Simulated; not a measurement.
# A frame of liquid mixture of pyrrole and H2O from 300 K (194 atoms): where an added charge goes

Does an extra electron or hole in a frame of liquid mixture of pyrrole and H2O from 300 K (194 atoms) stay spread out, or do the atoms trap it?

Main program and level: unnamed code; Kohn-Sham DFT, r2SCAN+D4, PAW (set soft_2), plane waves.

## Step 1: Starting point

The cell holds 194 atoms: 20 C, 5 N, 121 H and 48 O. Its edges and angles: a = 12.622 Å, b = 12.622 Å, c = 12.622 Å, α = 90.0°, β = 90.0°, γ = 90.0°. 5 pyrrole, 48 H2O placed at random, at 0.991 g/cm³; overlaps pushed apart, then 10 ps at 450 K with MMFF94 bonds, angles, torsions, charges and radii (Halgren, J. Comput. Chem. 17, 490 (1996)) in harmonic and 12-6 forms; SPC/E water (Berendsen, Grigera and Straatsma, J. Phys. Chem. 91, 6269 (1987)). Snapshot after 20 ps at 300 K and fixed volume.

Limits known from the start: The network of contacts between molecules at the start is that of the classical potential that made the cell, and needn't be the one that DFT or experiment would give. Only the Γ point is sampled, in a cell whose shortest periodic width is 13 Å. The liquid is relaxed first, so the results are those of a frozen frame at zero temperature.

## Step 2: Single point at the start

A single point comes first, to see the forces before anything moves.

input.yaml reads:

```yaml
crystal:
  lattice:
    - [12.62234, 0.0, 0.0]
    - [0.0, 12.62234, 0.0]
    - [0.0, 0.0, 12.62234]
  atoms:
    - { symbol: C, position: [0.2473, 0.14213, 0.24994] }
    - { symbol: C, position: [0.26365, 0.21132, 0.16099] }
    - { symbol: C, position: [0.20485, 0.1699, 0.0777] }
    - { symbol: "N", position: [0.15482, 0.07784, 0.1138] }
    - { symbol: C, position: [0.17568, 0.0677, 0.21666] }
    - { symbol: H, position: [0.28422, 0.1475, 0.33135] }
    - { symbol: H, position: [0.30381, 0.28453, 0.15982] }
    - { symbol: H, position: [0.2026, 0.19553, 0.99554] }
    - { symbol: H, position: [0.11194, 0.02142, 0.07746] }
    - { symbol: H, position: [0.14901, 0.99903, 0.26017] }
    - { symbol: C, position: [0.10335, 0.80648, 0.35168] }
    - { symbol: C, position: [0.00985, 0.85054, 0.31002] }
    - { symbol: C, position: [0.93468, 0.77572, 0.32535] }
    - { symbol: "N", position: [0.97383, 0.70212, 0.39068] }
    - { symbol: C, position: [0.07763, 0.71817, 0.40992] }
    - { symbol: H, position: [0.17695, 0.83865, 0.34473] }
    - { symbol: H, position: [0.99938, 0.92545, 0.26909] }
    - { symbol: H, position: [0.85031, 0.76002, 0.30014] }
    - { symbol: H, position: [0.92838, 0.64007, 0.41688] }
    - { symbol: H, position: [0.12225, 0.66338, 0.45667] }
    - { symbol: C, position: [0.4622, 0.96075, 0.26115] }
    - { symbol: C, position: [0.56641, 0.99305, 0.27132] }
    - { symbol: C, position: [0.62658, 0.90319, 0.2865] }
    - { symbol: "N", position: [0.56031, 0.81858, 0.29101] }
    - { symbol: C, position: [0.46163, 0.85611, 0.28278] }
    - { symbol: H, position: [0.38969, 0.00352, 0.24247] }
    - { symbol: H, position: [0.58794, 0.07327, 0.25285] }
    - { symbol: H, position: [0.71187, 0.88813, 0.29135] }
    - { symbol: H, position: [0.58391, 0.7396, 0.28937] }
    - { symbol: H, position: [0.39762, 0.80168, 0.27675] }
    - { symbol: C, position: [0.11276, 0.18514, 0.58123] }
    - { symbol: C, position: [0.00543, 0.21497, 0.58788] }
    [... 156 atom lines left out ...]
    - { symbol: O, position: [0.27145, 0.61211, 0.67123] }
    - { symbol: H, position: [0.33846, 0.58191, 0.64166] }
    - { symbol: H, position: [0.20937, 0.57328, 0.64099] }
    - { symbol: O, position: [0.40285, 0.07324, 0.62245] }
    - { symbol: H, position: [0.40786, 0.13923, 0.666] }
    - { symbol: H, position: [0.38121, 0.01266, 0.6687] }
kpoints:
  mp_grid: { grid: [1, 1, 1] }
hamiltonian:
  xc: r2scan
  dispersion: d4
scf:
  occupations: { method: fixed }
output:
  forces: true
```

Command:

```bash
$ dft run input.yaml --threads 4 --pin off --max-ram 8192MiB --backend cpu --events-out ev --progress --plain --runs-dir out
```

Numbers of over 12 decimals in the logs are rounded to 6 here.

Log:

```text
[...]
Pseudopotentials: kind: paw
Pseudopotential: C, paw, valence charge 4, recommended cutoff 500 eV (meta_gga), C.paw
Pseudopotential: N, paw, valence charge 5, recommended cutoff 500 eV (meta_gga), N.paw
Pseudopotential: H, paw, valence charge 1, recommended cutoff 500 eV (meta_gga), H.paw
Pseudopotential: O, paw, valence charge 6, recommended cutoff 500 eV (meta_gga), O.paw
[... 6 lines on functional and potentials left out ...]
Crystal: 194 atoms, lattice volume = 2011.035 Å³
Basis set: ecut = 500 eV, 50883 PW (Γ), exchange–correlation on 384×384×384 points (64 copies of the dense FFT grid, shifted against one another)
Bands: 451, of which v1, the nominal top of the filled ones, is band 257 counted from 1 (256 counted from 0)
Symmetry: 1 space group operations
Space group: P1 (ITA 1), of the structure as read, at distance tolerance 1.3e-4 Å
k-points: 1
[... 12 lines on functional and potentials left out ...]
Initial density: superposition of atomic densities (neutral atoms: chi_scale 0, normalization atom), corrected by the library's trained network
Initial wavefunctions: pseudopotential atomic-orbital guess
[...]
SCF iter   1: F=—  HF=-36195.194577 eV  |F-HF|=—  |Δ(HF+E_count)|=         —  Δρ=6.53e-3  dr2=1.21e0  dr2_τ=1.19e1  ethr=1.77e-3  ⟨swp⟩=5.0  Hψ=1422  notcnv=0  defer=190
preconditioner: auto → Resta (q_TF=auto, 2.173 Å⁻¹)  ε∞=2.1  [insulator: Δε(μ)=3.812 eV  Ē_g=18.234 eV  n_scr=364 (ndim 8)  ℏωp=18.8 eV  f_vac=0.256  ε∞_Penn≈2.1]
SCF iter   2: F=—  HF=-36192.485787 eV  |F-HF|=—  |Δ(HF+E_count)|=    2.71e0  Δρ=3.99e-3  dr2=2.90e-1  dr2_τ=1.77e-2  ethr=2.36e-4  ⟨swp⟩=3.0  Hψ=709  notcnv=0  defer=192
SCF iter   3: F=—  HF=-36192.437796 eV  |F-HF|=—  |Δ(HF+E_count)|=   4.80e-2  Δρ=1.42e-3  dr2=5.51e-2  dr2_τ=6.75e-3  ethr=5.64e-5  ⟨swp⟩=4.0  Hψ=485  notcnv=0  defer=76
automatic band count: iteration 3 solves 335 bands in place of 451: the levels show a gap, and the empty bands left out lie too high to hold charge; the band table lists the bands solved (type scf.n_extra_bands for more)
SCF iter   4: F=—  HF=-36192.434208 eV  |F-HF|=—  |Δ(HF+E_count)|=   3.59e-3  Δρ=3.93e-4  dr2=3.35e-3  dr2_τ=4.37e-4  ethr=1.07e-5  ⟨swp⟩=3.0  Hψ=579  notcnv=0  defer=76
SCF iter   5: F=—  HF=-36192.436003 eV  |F-HF|=—  |Δ(HF+E_count)|=   1.79e-3  Δρ=1.67e-4  dr2=6.13e-4  dr2_τ=6.57e-5  ethr=6.51e-7  ⟨swp⟩=2.0  Hψ=520  notcnv=0  defer=76
[...]
SCF iter   9: F=—  HF=-36192.438857 eV  |F-HF|=—  |Δ(HF+E_count)|=   6.54e-7  Δρ=2.70e-6  dr2=1.85e-7  dr2_τ=2.00e-8  ethr=3.67e-10  ⟨swp⟩=2.0  Hψ=517  notcnv=0  defer=76
SCF iter  10: F=-36192.438857 eV  HF=-36192.438857 eV  |F-HF|=3.15e-8  |Δ(HF+E_count)|=   2.69e-7  Δρ=8.99e-7  dr2=2.41e-8  dr2_τ=2.16e-9  ethr=1.95e-11  ⟨swp⟩=4.0  Hψ=1052  notcnv=0
SCF 1 converged in 10 iterations: F = -36192.438857 eV  dr2 = 2.41e-8
[...]
SCF converged after 10 iterations
Free energy (F): -36192.438857 eV
Harris-Foulkes:  -36192.438857 eV  (|F-HF|=3.15e-8)
Internal energy: -36192.438857 eV  (E = F + TS)
E sigma→0 (E₀):  -36192.438857 eV
Fermi energy:    -0.688543 eV
--- Per-component energies (eV) ---
[...]
Σ components = -36192.438857   (vs F -36192.438857, Δ=0.00e0)
--- Forces (eV/Å), atoms counted from 1 ---
  atom   1  C      0.45098855     1.25712858     0.92871492
  atom   2  C     -1.05445861    -1.33483261    -0.04134315
  atom   3  C      0.12723454    -0.53851429     0.00927259
  atom   4  N      0.45794233     1.51256562    -0.50409923
[...]
atom 194  H      0.33157469     1.66328641    -0.55620761
  max |Σ_I F_I| component: 2.18e-4 eV/Å
```

Run time: 72 s. Hardware: 4 threads of Arm Neoverse V1, shared host; peak memory 5.3 GiB; 4.8 min of CPU time.

In the SCF lines HF is the Harris–Foulkes energy and dr2 the Hartree energy of the density residual, in eV; the loop may stop once dr2 is under the threshold and the program's other checks hold. Hψ counts applications of the Hamiltonian.

The r.m.s. force at the start is 0.79 eV/Å.

## Step 3: Relaxation

The atoms are relaxed in the fixed cell, aiming at the force tolerance of the input.

input.yaml reads:

```yaml
crystal:
  lattice:
    - [12.62234, 0.0, 0.0]
    - [0.0, 12.62234, 0.0]
    - [0.0, 0.0, 12.62234]
  atoms:
    [... the 194 atom lines of step 2 ...]
kpoints:
  mp_grid: { grid: [1, 1, 1] }
hamiltonian:
  xc: r2scan
  dispersion: d4
scf:
  occupations: { method: fixed }
output:
  forces: true
relax:
  f_tol: 0.06
  max_steps: 150
```

Log:

```text
[...]
Crystal: 194 atoms, lattice volume = 2011.035 Å³
Basis set: ecut = 500 eV, 50883 PW (Γ), exchange–correlation on 384×384×384 points (64 copies of the dense FFT grid, shifted against one another)
Bands: 451, of which v1, the nominal top of the filled ones, is band 257 counted from 1 (256 counted from 0)
Symmetry: 1 space group operations
[...]
k-points: 1
[...]
SCF iter   1: F=—  HF=-36195.194574 eV  |F-HF|=—  |Δ(HF+E_count)|=         —  Δρ=6.53e-3  dr2=1.21e0  dr2_τ=1.19e1  ethr=1.77e-3  ⟨swp⟩=5.0  Hψ=1422  notcnv=0  defer=190
[...]
SCF iter   7: F=-36192.438854 eV  HF=-36192.438841 eV  |F-HF|=1.26e-5  |Δ(HF+E_count)|=   2.92e-5  Δρ=2.21e-5  dr2=9.35e-6  dr2_τ=7.44e-7  ethr=1.75e-8  ⟨swp⟩=3.0  Hψ=1114  notcnv=0
SCF 1 converged in 7 iterations: F = -36192.438854 eV  dr2 = 9.35e-6
[...]
relax step   1: F+E_penalty+E_count = -36192.43885410 eV  Δ(F+E_penalty+E_count) = +0.000e0 eV  max|allowed force component| = 3.660e0 eV/Å  Δτ_max = 0.0000 Å  (7 SCF iters, dr2 threshold 9.00e-5 eV, accepted)
[... from here on, the SCF cycles and remarks between the steps are left out ...]
relax step   2: F+E_penalty+E_count = -36197.90861165 eV  Δ(F+E_penalty+E_count) = -5.470e0 eV  max|allowed force component| = 1.113e0 eV/Å  Δτ_max = 0.1949 Å  (7 SCF iters, dr2 threshold 1.00e-4 eV, accepted)
relax step   3: F+E_penalty+E_count = -36200.16721786 eV  Δ(F+E_penalty+E_count) = -2.259e0 eV  max|allowed force component| = 1.146e0 eV/Å  Δτ_max = 0.1938 Å  (7 SCF iters, dr2 threshold 7.74e-5 eV, accepted)
relax step   4: F+E_penalty+E_count = -36201.17627217 eV  Δ(F+E_penalty+E_count) = -1.009e0 eV  max|allowed force component| = 1.438e0 eV/Å  Δτ_max = 0.1949 Å  (7 SCF iters, dr2 threshold 1.00e-4 eV, accepted)
relax step   5: F+E_penalty+E_count = -36201.85280092 eV  Δ(F+E_penalty+E_count) = -6.765e-1 eV  max|allowed force component| = 1.003e0 eV/Å  Δτ_max = 0.1944 Å  (7 SCF iters, dr2 threshold 1.00e-4 eV, accepted)
relax step   6: F+E_penalty+E_count = -36202.32990585 eV  Δ(F+E_penalty+E_count) = -4.771e-1 eV  max|allowed force component| = 8.025e-1 eV/Å  Δτ_max = 0.1927 Å  (7 SCF iters, dr2 threshold 1.00e-4 eV, accepted)
relax step   7: F+E_penalty+E_count = -36202.71509109 eV  Δ(F+E_penalty+E_count) = -3.852e-1 eV  max|allowed force component| = 8.507e-1 eV/Å  Δτ_max = 0.1959 Å  (7 SCF iters, dr2 threshold 1.00e-4 eV, accepted)
relax step   8: F+E_penalty+E_count = -36202.97427065 eV  Δ(F+E_penalty+E_count) = -2.592e-1 eV  max|allowed force component| = 1.137e0 eV/Å  Δτ_max = 0.1927 Å  (7 SCF iters, dr2 threshold 1.00e-4 eV, accepted)
relax step   9: F+E_penalty+E_count = -36203.07299302 eV  Δ(F+E_penalty+E_count) = -9.872e-2 eV  max|allowed force component| = 1.964e0 eV/Å  Δτ_max = 0.1939 Å  (7 SCF iters, dr2 threshold 1.00e-4 eV, accepted)
relax step  10: F+E_penalty+E_count = -36203.31260645 eV  Δ(F+E_penalty+E_count) = -2.396e-1 eV  max|allowed force component| = 8.734e-1 eV/Å  Δτ_max = 0.2000 Å  (7 SCF iters, dr2 threshold 1.00e-4 eV, accepted)
relax step  11: F+E_penalty+E_count = -36203.45763383 eV  Δ(F+E_penalty+E_count) = -1.450e-1 eV  max|allowed force component| = 2.579e-1 eV/Å  Δτ_max = 0.1928 Å  (7 SCF iters, dr2 threshold 1.00e-4 eV, accepted)
relax step  12: F+E_penalty+E_count = -36203.52598002 eV  Δ(F+E_penalty+E_count) = -6.835e-2 eV  max|allowed force component| = 5.459e-1 eV/Å  Δτ_max = 0.1939 Å  (8 SCF iters, dr2 threshold 5.80e-6 eV, accepted)
relax step  13: F+E_penalty+E_count = -36203.57939651 eV  Δ(F+E_penalty+E_count) = -5.342e-2 eV  max|allowed force component| = 7.065e-1 eV/Å  Δτ_max = 0.1926 Å  (6 SCF iters, dr2 threshold 2.60e-5 eV, accepted)
relax step  14: F+E_penalty+E_count = -36203.68439554 eV  Δ(F+E_penalty+E_count) = -1.050e-1 eV  max|allowed force component| = 4.629e-1 eV/Å  Δτ_max = 0.2000 Å  (7 SCF iters, dr2 threshold 1.00e-4 eV, accepted)
relax step  15: F+E_penalty+E_count = -36203.73285785 eV  Δ(F+E_penalty+E_count) = -4.846e-2 eV  max|allowed force component| = 1.465e0 eV/Å  Δτ_max = 0.1952 Å  (7 SCF iters, dr2 threshold 9.20e-5 eV, accepted)
relax step  16: F+E_penalty+E_count = -36203.84306427 eV  Δ(F+E_penalty+E_count) = -1.102e-1 eV  max|allowed force component| = 8.949e-1 eV/Å  Δτ_max = 0.2000 Å  (6 SCF iters, dr2 threshold 1.00e-4 eV, accepted)
relax step  17: F+E_penalty+E_count = -36203.92591180 eV  Δ(F+E_penalty+E_count) = -8.285e-2 eV  max|allowed force component| = 3.391e-1 eV/Å  Δτ_max = 0.1973 Å  (6 SCF iters, dr2 threshold 1.00e-4 eV, accepted)
relax step  18: F+E_penalty+E_count = -36203.99360337 eV  Δ(F+E_penalty+E_count) = -6.769e-2 eV  max|allowed force component| = 4.502e-1 eV/Å  Δτ_max = 0.1912 Å  (7 SCF iters, dr2 threshold 1.65e-5 eV, accepted)
relax step  19: F+E_penalty+E_count = -36204.03896554 eV  Δ(F+E_penalty+E_count) = -4.536e-2 eV  max|allowed force component| = 6.004e-1 eV/Å  Δτ_max = 0.1905 Å  (6 SCF iters, dr2 threshold 2.91e-5 eV, accepted)
relax step  20: F+E_penalty+E_count = -36204.06784643 eV  Δ(F+E_penalty+E_count) = -2.888e-2 eV  max|allowed force component| = 9.327e-1 eV/Å  Δτ_max = 0.1905 Å  (6 SCF iters, dr2 threshold 1.00e-4 eV, accepted)
relax step  21: F+E_penalty+E_count = -36204.13572701 eV  Δ(F+E_penalty+E_count) = -6.788e-2 eV  max|allowed force component| = 2.098e-1 eV/Å  Δτ_max = 0.2000 Å  (7 SCF iters, dr2 threshold 1.00e-4 eV, accepted)
relax step  22: F+E_penalty+E_count = -36204.17021363 eV  Δ(F+E_penalty+E_count) = -3.449e-2 eV  max|allowed force component| = 5.930e-1 eV/Å  Δτ_max = 0.1905 Å  (9 SCF iters, accepted)
relax step  23: F+E_penalty+E_count = -36204.19418460 eV  Δ(F+E_penalty+E_count) = -2.397e-2 eV  max|allowed force component| = 5.017e-1 eV/Å  Δτ_max = 0.0826 Å  (6 SCF iters, dr2 threshold 2.20e-5 eV, accepted)
relax step  24: F+E_penalty+E_count = -36204.22196038 eV  Δ(F+E_penalty+E_count) = -2.778e-2 eV  max|allowed force component| = 2.979e-1 eV/Å  Δτ_max = 0.1303 Å  (7 SCF iters, dr2 threshold 1.00e-4 eV, accepted)
relax step  25: F+E_penalty+E_count = -36204.24289080 eV  Δ(F+E_penalty+E_count) = -2.093e-2 eV  max|allowed force component| = 2.300e-1 eV/Å  Δτ_max = 0.1629 Å  (7 SCF iters, dr2 threshold 3.13e-5 eV, accepted)
[...]
relax step  33: F+E_penalty+E_count = -36204.38756296 eV  Δ(F+E_penalty+E_count) = -8.727e-3 eV  max|allowed force component| = 3.526e-1 eV/Å  Δτ_max = 0.1908 Å  (7 SCF iters, dr2 threshold 1.57e-5 eV, accepted)
relax step  34: F+E_penalty+E_count = -36204.40053514 eV  Δ(F+E_penalty+E_count) = -1.297e-2 eV  max|allowed force component| = 9.934e-2 eV/Å  Δτ_max = 0.0353 Å  (5 SCF iters, dr2 threshold 3.87e-5 eV, accepted)
relax step  35: F+E_penalty+E_count = -36204.40506685 eV  Δ(F+E_penalty+E_count) = -4.532e-3 eV  max|allowed force component| = 6.934e-2 eV/Å  Δτ_max = 0.2000 Å  (9 SCF iters, accepted)
relax step  36: F+E_penalty+E_count = -36204.41892168 eV  Δ(F+E_penalty+E_count) = -1.385e-2 eV  max|allowed force component| = 7.070e-2 eV/Å  Δτ_max = 0.0812 Å  (9 SCF iters, accepted)
relax step  37: F+E_penalty+E_count = -36204.42758354 eV  Δ(F+E_penalty+E_count) = -8.662e-3 eV  max|allowed force component| = 9.970e-2 eV/Å  Δτ_max = 0.1089 Å  (9 SCF iters, accepted)
relax step  38: F+E_penalty+E_count = -36204.43594060 eV  Δ(F+E_penalty+E_count) = -8.357e-3 eV  max|allowed force component| = 1.791e-1 eV/Å  Δτ_max = 0.1623 Å  (7 SCF iters, dr2 threshold 9.94e-6 eV, accepted)
relax step  39: F+E_penalty+E_count = -36204.44485982 eV  Δ(F+E_penalty+E_count) = -8.919e-3 eV  max|allowed force component| = 2.588e-1 eV/Å  Δτ_max = 0.1409 Å  (6 SCF iters, dr2 threshold 3.21e-5 eV, accepted)
relax step  40: F+E_penalty+E_count = -36204.45909981 eV  Δ(F+E_penalty+E_count) = -1.424e-2 eV  max|allowed force component| = 2.169e-1 eV/Å  Δτ_max = 0.1951 Å  (6 SCF iters, dr2 threshold 6.70e-5 eV, accepted)
relax step  41: F+E_penalty+E_count = -36204.46926436 eV  Δ(F+E_penalty+E_count) = -1.016e-2 eV  max|allowed force component| = 2.767e-1 eV/Å  Δτ_max = 0.1346 Å  (6 SCF iters, dr2 threshold 3.31e-5 eV, accepted)
relax step  42: F+E_penalty+E_count = -36204.48327279 eV  Δ(F+E_penalty+E_count) = -1.401e-2 eV  max|allowed force component| = 9.749e-2 eV/Å  Δτ_max = 0.0774 Å  (6 SCF iters, dr2 threshold 5.38e-5 eV, accepted)
relax step  43: F+E_penalty+E_count = -36204.48510445 eV  Δ(F+E_penalty+E_count) = -1.832e-3 eV  max|allowed force component| = 1.074e-1 eV/Å  Δτ_max = 0.0806 Å  (8 SCF iters, accepted)
relax step  44: F+E_penalty+E_count = -36204.49141918 eV  Δ(F+E_penalty+E_count) = -6.315e-3 eV  max|allowed force component| = 8.562e-2 eV/Å  Δτ_max = 0.0607 Å  (8 SCF iters, accepted)
relax step  45: F+E_penalty+E_count = -36204.49302701 eV  Δ(F+E_penalty+E_count) = -1.608e-3 eV  max|allowed force component| = 5.803e-2 eV/Å  Δτ_max = 0.0250 Å  (6 SCF iters, dr2 threshold 4.66e-6 eV, accepted)
relax step  46: F+E_penalty+E_count = -36204.49302726 eV  Δ(F+E_penalty+E_count) = -2.574e-7 eV  max|allowed force component| = 5.804e-2 eV/Å  Δτ_max = 0.0000 Å  (3 SCF iters, accepted)
[...]
SCF iter   2: F=-36204.493027 eV  HF=-36204.493027 eV  |F-HF|=3.00e-8  |Δ(HF+E_count)|=   3.80e-8  Δρ=6.52e-7  dr2=1.55e-8  dr2_τ=3.40e-10  ethr=7.32e-12  ⟨swp⟩=3.0  Hψ=910  notcnv=0
SCF 47 converged in 2 iterations: F = -36204.493027 eV  dr2 = 1.55e-8
SCF converged after 2 iterations
Free energy (F): -36204.493027 eV
[...]
Internal energy: -36204.493027 eV  (E = F + TS)
E sigma→0 (E₀):  -36204.493027 eV
Fermi energy:    -0.882459 eV
[...]
Σ components = -36204.493027   (vs F -36204.493027, Δ=0.00e0)
--- Forces (eV/Å), atoms counted from 1 ---
  atom   1  C      0.00081691     0.00576923    -0.00153713
  atom   2  C     -0.00151875     0.00108642    -0.00868007
  atom   3  C     -0.00223651    -0.00039855     0.00593572
  atom   4  N      0.01885731     0.00007507     0.01038779
[...]
atom 194  H      0.00676205    -0.00080400     0.00242570
  max |Σ_I F_I| component: 7.97e-5 eV/Å
--- Relaxed structure (46 steps of the walk, 46 accepted, 0 SCFs on fresh bases) ---
  F+E_penalty+E_count = -36204.49302726 eV   max|allowed force component| = 5.804e-2 eV/Å
  atoms:
    - { symbol: C, position: [0.329652, 0.164337, 0.275191] }
    - { symbol: C, position: [0.369138, 0.196995, 0.174802] }
    - { symbol: C, position: [0.293057, 0.171541, 0.100537] }
    - { symbol: N, position: [0.210185, 0.125233, 0.152103] }
[...]
- { symbol: H, position: [0.479562, 0.011848, 0.603370] }
```

Wall time 42 min (4 threads); peak memory 5.1 GiB.

The relaxation converged after 46 steps, 12.1 eV below its start, with a largest force component of 0.058 eV/Å.

(Part 1 of 4 ends here.)

[Logs are printed without paths, hosts, clocks, repeated set-up lines and the standing remarks that a program may print on its own settings, such as how far it seeks lower states.]

[Hosts, paths, dates, database ids (printed as entryN), source tags and the programs' standing remarks are cut or masked in the printed files.]

[The MMFF94 radii named for the starting cell were scaled by 0.96; in molecules described by MMFF94, hydrogen bound to N, O or S took a small fixed 12-6 site in their place.]
